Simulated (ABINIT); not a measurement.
Two runs on CdS (Hawleyite).

```xyz
2
Lattice="0.0000 2.9165 2.9165 2.9165 0.0000 2.9165 2.9165 2.9165 0.0000" Properties=species:S:1:pos:R:3 pbc="T T T"
Cd    0.0000    0.0000    0.0000
S     1.4582    1.4583    1.4582
```

The cell and positions come from the Crystallography Open Database and are kept as given unless a step says otherwise.

The first (ABINIT, G0W0 on PBE, norm-conserving files, 4×4×4 mesh, 285 bands, screening to 244.9 eV, Godby-Needs plasmon pole) moved the gap on the mesh from 1.14 eV to 2.15 eV.

What gap does the second give (ABINIT, G0W0 on PBE, norm-conserving files, 4×4×4 mesh, 285 bands, screening to 244.9 eV, contour deformation)?

2.06 eV, that is −0.09 eV from the first. These two treatments agree here; that need not hold for other pole counts or grids.

The 4×4×4 mesh is coarse for this cell, which bears on the long-range parts of exchange and screening.

The many-body steps are scalar-relativistic: spin-orbit coupling is not in them.

Measured cost of this study's runs, whether or not they are used above (ABINIT, PBE, CdS, 2 atoms, cutoff 47 Ha), all on 8 MPI ranks of Arm Neoverse V2, shared host:

| run | k-mesh | bands | screening cutoff | frequencies | wall time |
| --- | --- | --- | --- | --- | --- |
| SCF | 6×6×6 | – | – | – | 11 s |
| states at fixed density | 4×4×4 | 293 | – | – | 1.9 min |
| screening | 4×4×4 | 285 | 9 Ha | plasmon pole | 1.8 min |
| G0W0 self-energy | 4×4×4 | 285 | 9 Ha | plasmon pole | 12 min |
| screening | 4×4×4 | 285 | 9 Ha | – | 14 min |
| G0W0 self-energy | 4×4×4 | 285 | 9 Ha | contour deformation | 11 min |

Each time is that of one step. Some steps read the files of earlier runs, which need not all be listed here.

[Paths, hosts, dates, memory and timing lines, banners, echoed tables and standing remarks are left out of the program output.]

[Logs are printed without paths, hosts, clocks, repeated set-up lines and the standing remarks that a program may print on its own settings, such as how far it seeks lower states.]

[Runs of the session that timed out or met a known fault of the program may be left out.]

[Hosts, paths, dates, database ids (printed as entryN), source tags and the programs' standing remarks are cut or masked in the printed files.]

[G0W0 gaps are taken among the corrected bands and points alone; a level outside them can change the order at an edge.]

[Where the unnamed code stands beside ABINIT at settings called matched, ABINIT's density can come from a denser mesh and the files from another edition; pairs whose starting gaps differed by over 0.03 eV were left out, so agreement reads better than it is.]
